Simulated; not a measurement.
# The complex V_N-V_Al in AlN (F-43m) at charge −1, part 2 of 2

How does the lattice of AlN (F-43m) respond to V_N-V_Al at charge −1, and which states lie at the filling edge? The model is a cell of 54 host atoms with 1 N and 1 Al taken out.

Plane-wave PAW DFT, r2SCAN; relaxation and single points of a defect supercell at fixed charge in a uniform background.

So far: Set-up; Relaxing the atoms, r2SCAN.

**3. Single point on the relaxed structure**

Level of this step: plane-wave PAW DFT, r2SCAN; single point of a charged defect supercell on the structure relaxed with r2SCAN; PAW set soft_1.

The relaxed structure is kept and the sampling changed to a 2×2×2 shifted mesh. This run also reports how far each state near the gap is spread, and the spin density at the nuclei.

The sampling is now a 2×2×2 shifted mesh.

qm1_M1.point/input.yaml reads:

```yaml
crystal:
  checkpoint: "../qm1_M1.relax.run"
  host: checkpoint
total_charge: -1
basis:
  ecutwfc: 500
  xc_grid: 2
hamiltonian:
  xc: r2scan
  pseudopotentials: { kind: paw, paw: { folder: soft_1 } }
kpoints:
  mp_grid: { grid: [2, 2, 2], shift: [0.5, 0.5, 0.5] }
magnetization:
  spin_polarized: true
  initial_magnetization: 1
  spin_locking: { lock_magnetization: hard }
scf:
  occupations: { method: fermi_dirac, width: 0.01 }
  max_iter: 80
output:
  forces: true
  eigenvalues: true
  charged_corrections:
    epsilon: 4.64
    static_epsilon: 8.51
    defect_position: [0.375, 0.375, 0.541667]
  eigenstates: { localisation: true }
  populations: true
  efg: {}
checkpoint:
  read: "../qm1_M1.relax.run"
  write: "../qm1_M1.point.run"
  compress: false
  write_wavefunctions: false
  write_every: 100000
```

On the command line:

```console
$ dft run input.yaml --threads 4 --pin off --max-ram 7536MiB --backend cpu --events-out ev --progress --plain --runs-dir out
```

Numbers of over 12 decimals in the logs are rounded to 6 here.

The program printed:

```text
[...]
crystal.checkpoint: the structure is that of <dir>, a `relax` run, at its step 5: its result, under r2scan at a charge of -1 e; 52 atoms read, 0 with a starting moment; crystal.structure_sha256 for this input is
[...]
Crystal: 52 atoms, lattice volume = 563.102 Å³
Basis set: ecut = 500 eV, 14331 PW (Γ), exchange–correlation on 144×144×144 points (8 copies of the dense FFT grid, shifted against one another)
Bands: 157, of which v1, the nominal top of the filled ones, is band 105 counted from 1 (104 counted from 0)
Symmetry: 1 space group operations
[...]
k-points: 4 of 8 (time reversal used)
[...]
Stability of the state it starts from, as read at its close in the collinear treatment: not read, because the mixer in use, unlike msr1, does not test its closes by its own steps (another_mixer); its run was given moments
Starting moments: Σ|m| = 1 μB on 52 of 52 sites; this step starts from the density that it was given
[...]
SCF iter  14: F=-24123.476794 eV  HF=-24123.476794 eV  |F-HF|=6.37e-9  |Δ(HF+E_count)|=   6.57e-8  Δρ=1.47e-6 (↑1.29e-6 ↓1.47e-6)  dr2=3.62e-8  dr2_τ=3.19e-10  dr2_m=8.75e-10  M=1.000 μB ∫|m|=1.157 μB  ethr=4.78e-11  ⟨swp⟩=16.8  Hψ=6808  notcnv=0
SCF 1 converged in 14 iterations: F = -24123.476794 eV  dr2 = 3.62e-8
[...]
this state was not tested for a lower state beside it, because the mixer in use, unlike msr1, does not test its closes by its own steps (another_mixer; see scf.mixing.algorithm and scf.lower_state_search)
SCF converged after 14 iterations
Magnetization: 1.0000 μB (105.0000 up, 104.0000 down)
Absolute magnetization: 1.1591 μB (∫|ρ↑−ρ↓|, with the PAW one-centre terms)
[...]
Per-site moments (μB) at R_I (Å): [(8.34797152378697e-6, 0.778079), (-0.000919376, 0.774438), (-9.21192750930032e-5, 0.774438), [... 49 left out ...]
Free energy (F): -24123.476794 eV
[...]
Internal energy: -24123.476715 eV  (E = F + TS)
E sigma→0 (E₀):  -24123.476754 eV
Entropy (-TS):   -0.000080 eV (-0.002 meV/atom)
Fermi energy:    7.788891 (↑ 8.964221, ↓ 7.788891) eV
[...]
--- Forces (eV/Å), atoms counted from 1 ---
  atom   1  Al     0.05132462     0.04731755     0.09159620
  atom   2  N     -0.00661931     0.00412496    -0.10912813
  [... 9 atoms left out ...]
  atom  12  N     -0.06668354     0.03852745     0.04879920
  [... 4 atoms left out ...]
  atom  17  Al     0.00158060     0.00425753    -0.29455406
  [... 6 atoms left out ...]
  atom  24  N      0.04172875    -0.07166962     0.03881117
  [... 2 atoms left out ...]
  atom  27  Al    -0.00706636    -0.00047428     0.03365063
  atom  28  N     -0.12623454    -0.13189432    -0.08449278
  [... 2 atoms left out ...]
  atom  31  Al    -0.04789472    -0.07417665     0.01907136
  [... 1 atom left out ...]
  atom  33  Al     0.21238614    -0.23982646     0.15417391
  [... 4 atoms left out ...]
  atom  38  N     -0.02817374    -0.02628397     0.05711221
  [... 4 atoms left out ...]
  atom  43  Al    -0.07376534    -0.06652714     0.02223953
  [... 1 atom left out ...]
  atom  45  Al    -0.24270123     0.20362536     0.15252144
  [... 7 atoms left out ...]
  max |Σ_I F_I| component: 7.11e-3 eV/Å
--- PAW observables at the nuclei: V_zz in 10²¹ V/m², potentials from the cell's mean, atoms counted from 1 ---
  [... 22 lines on atoms farther from the defect left out ...]
  atom  12  N  V_zz =    +1.873300   η = 0.1206   by run symmetry: allowed
            electrostatic potential = -516.922490 V   contact ρ = 1412.234100 e/Å³   contact ρ_s (e/Å³): all electrons +0.304564, valence +0.573217
  [... 8 lines on atoms farther from the defect left out ...]
  atom  17  Al V_zz =    -1.852306   η = 0.2880   by run symmetry: allowed
[...]
atom  24  N  V_zz =    +5.214307   η = 0.0258   by run symmetry: allowed
[...]
atom  27  Al V_zz =    +2.382569   η = 0.3224   by run symmetry: allowed
[...]
atom  28  N  V_zz =    -0.322525   η = 0.5999   by run symmetry: allowed
[...]
atom  31  Al V_zz =    +2.177088   η = 0.2090   by run symmetry: allowed
[...]
atom  33  Al V_zz =    -2.487570   η = 0.0681   by run symmetry: allowed
[...]
atom  38  N  V_zz =    +1.059386   η = 0.4481   by run symmetry: allowed
[...]
atom  43  Al V_zz =    +2.276459   η = 0.2962   by run symmetry: allowed
[...]
atom  45  Al V_zz =    -2.400711   η = 0.1878   by run symmetry: allowed
[...]
--- Charged-cell corrections in eV (Makov–Payne, q = -1.000 e, ε = 4.640 of the electrons, 8.510 with the ions) ---
[...]
E_corr1          = +0.542727  (monopole, q²α_M/2εL)
  F Makov-Payne    = n/a  (the rows are of the electrons' constant alone; dft place-levels tells what screens the charge)
[...]
--- Band table (eV; the first three rows and the last of 8) ---
[...]
[... further k-points left out ...]
--- Löwdin populations: 52 sites ---
  site symbol       q [e]    m [muB]
     0     Al      1.8946     0.0002
     1      N      6.0603    -0.0010
  [... 9 atoms left out ...]
    11      N      5.9943     0.2736
  [... 4 atoms left out ...]
    16     Al      1.9087    -0.0093
  [... 6 atoms left out ...]
    23      N      5.8915     0.5266
  [... 2 atoms left out ...]
    26     Al      2.1276     0.0047
    27      N      6.0539     0.1302
  [... 2 atoms left out ...]
    30     Al      2.1407     0.0023
  [... 1 atom left out ...]
    32     Al      1.9077    -0.0048
  [... 4 atoms left out ...]
    37      N      6.0457     0.0010
  [... 4 atoms left out ...]
    42     Al      2.1373     0.0033
  [... 1 atom left out ...]
    44     Al      1.9075    -0.0055
  [... 7 atoms left out ...]
  spilling = 0.008318 (of n_electrons = 209.000000)
```

Wall time 3.1 min (4 threads of Arm Neoverse N1, shared host); peak memory 2.9 GiB; 12 min of CPU time.

The column dr2 measures how far the density is from self-consistency, as an energy; F and HF (Harris–Foulkes) agree once it is small.

Under r2SCAN at a 2×2×2 shifted mesh the largest force component on this structure is 0.29 eV/Å, so it isn't at rest in these settings.

States next to the filling edge at the first k-point, on the run's own zero (eigenstates.tsv). The participation number counts the atoms that a state is spread over, of 52; bands count from 0.

```tsv
spin	band	energy (eV)	occupation	participation	largest share on	share
down	98	6.025	1.00	15.4	N12	0.17
down	99	6.102	1.00	22.6	N28	0.12
down	100	6.146	1.00	14.2	N28	0.19
down	101	6.425	1.00	6.9	N28	0.27
down	102	7.024	1.00	10.7	Al31	0.16
down	103	7.670	1.00	4.5	N28	0.42
down	104	8.045	0.00	3.6	N24	0.42
down	105	10.836	0.00	16.1	Al31	0.13
down	106	11.201	0.00	17.8	Al27	0.14
down	107	11.408	0.00	47.0	Al3	0.04
down	108	11.608	0.00	43.7	Al27	0.05
up	99	5.971	1.00	15.4	N12	0.15
up	100	6.087	1.00	18.0	N28	0.16
up	101	6.103	1.00	20.6	N28	0.14
up	102	6.753	1.00	9.1	N28	0.25
up	103	6.984	1.00	6.1	N12	0.37
up	104	7.287	1.00	6.3	N28	0.35
up	105	10.824	0.00	15.8	Al31	0.13
up	106	11.176	0.00	16.8	Al27	0.14
up	107	11.395	0.00	47.0	Al3	0.04
up	108	11.592	0.00	44.2	Al27	0.04
up	109	11.621	0.00	39.8	Al43	0.06
```

Under r2SCAN at the first k-point of a 2×2×2 shifted mesh, the highest filled state is spin down, spread over 5 of 52 atoms, and the lowest empty one, 0.37 eV above it, is spin down, spread over 4 of 52 atoms.

Löwdin populations of the atoms near the centre, and their excess over far atoms of the same element, which can also hold differences between inequivalent host sites (the log counts sites from 0):

```tsv
atom	distance from the centre (Å)	electrons	excess
Al31	2.34	2.141	0.243
Al27	2.34	2.128	0.229
Al43	2.34	2.137	0.239
N28	2.53	6.054	-0.002
N12	2.55	5.994	-0.061
N24	2.58	5.892	-0.164
Al33	3.19	1.908	0.010
Al45	3.20	1.908	0.009
```

The largest moments in the atoms' spheres: N24 0.35, N12 0.18, N28 0.09, N52 0.05, N34 0.03, N46 0.02 μB.

Contact couplings A = (2/3) μ0 ge μB gN μN ρs / (2S h), for each element's most abundant magnetic isotope:

```tsv
atom	isotope	distance from the centre (Å)	contact spin density (e/Å³)	A (MHz)
N24	14N	2.58	0.556	26.6
Al39	27Al	3.21	-0.136	-23.5
Al23	27Al	3.23	-0.124	-21.4
Al19	27Al	3.91	-0.122	-21.1
N12	14N	2.55	0.305	14.6
Al17	27Al	3.20	-0.0719	-12.4
Al11	27Al	3.22	-0.0686	-11.9
Al7	27Al	3.88	-0.0648	-11.2
Al27	27Al	2.34	0.0424	7.3
N28	14N	2.53	0.132	6.3
```

From the caveats of place-levels on the r2SCAN run of this state at a 2×2×2 shifted mesh, each cut to its opening words:

- charge −1 (1 μB): it parts from the run at its places by a charge that spreads by about 1.8 Å along one vector (1.3 Å or more is wide), by its potential at epsilon 4.64, taken [...]
- charge −1 (1 μB): the host's ions (past the first shell or, of a walk that freed a part, those that it held) aren't shown at rest: they stand up to 0.060 Å off their sites, 0.81 [...]
- charge −1 (1 μB): the far atoms show a dipole or second moment of the defect's charge, for which the correction takes or leaves out 0.406 eV: further moments aren't read, and [...]
- charge −1 (1 μB): its displacements don't fall off away from the defect: farther atoms stand 0.011 Å off the host's places
- charge −1 (1 μB): flagged: stability check not made

**4. Summary of results**

```json
{"charge": "−1", "total moment": "1.00 μB, locked in the input", "energy gained in the first finished relaxation of this state as set up": "2.39 eV, from the randomly displaced start", "largest displacement from the ideal sites": "0.22 Å", "atoms nearest to the centre": "Al 2.34, Al 2.34, Al 2.34, N 2.53, N 2.55, N 2.58 Å", "correction by place-levels, image charge and alignment (r2SCAN)": "0.80 eV", "highest filled state at the first k-point": "spin down, spread over 5 of 52 atoms", "lowest empty state at the first k-point": "0.37 eV above it, spin down, spread over 4 of 52 atoms", "largest moment in an atom's sphere": "0.35 μB on N24"}
```

What this shows: At charge −1 the cell relaxes by 2.39 eV from its start (a figure that depends in part on that start) in its first finished relaxation; after the last one (r2SCAN) atoms stand up to 0.22 Å from the ideal sites; at the first k-point the highest filled state is spread over 5 of 52 atoms and the lowest empty one lies 0.37 eV above it. place-levels (r2SCAN) holds charge −1 at 1 μB, and puts (0/−1) at 1.87 eV and (−1/−2) at 2.45 eV above the valence top, with a gap of 3.92 eV. The energy fell by 2.392 eV from the randomly displaced start; against the sites as typed, N24 ends farthest off, by 0.22 Å, once the mean shift is taken out. Against a neutral run at the same places, place-levels reads the difference in charge as wide (1.79 Å where it is widest against the cell, wide from 1.31 Å); the carrier so read can be that of either run. Keep in mind: r2SCAN makes the gap too small and tends to spread out bound carriers; force components of up to 0.29 eV/Å remain in a run at the final settings.

[Logs are printed without paths, hosts, clocks, repeated set-up lines and the standing remarks that a program may print on its own settings, such as how far it seeks lower states.]

[Hosts, paths, dates, database ids (printed as entryN), source tags and the programs' standing remarks are cut or masked in the printed files.]

[A defect's name tells the site on which it was built; relaxed atoms can leave that site.]

[For some hosts the program warned that the k-mesh of the response run may be too coarse for force constants and the static dielectric constant; such warnings are not shown here.]
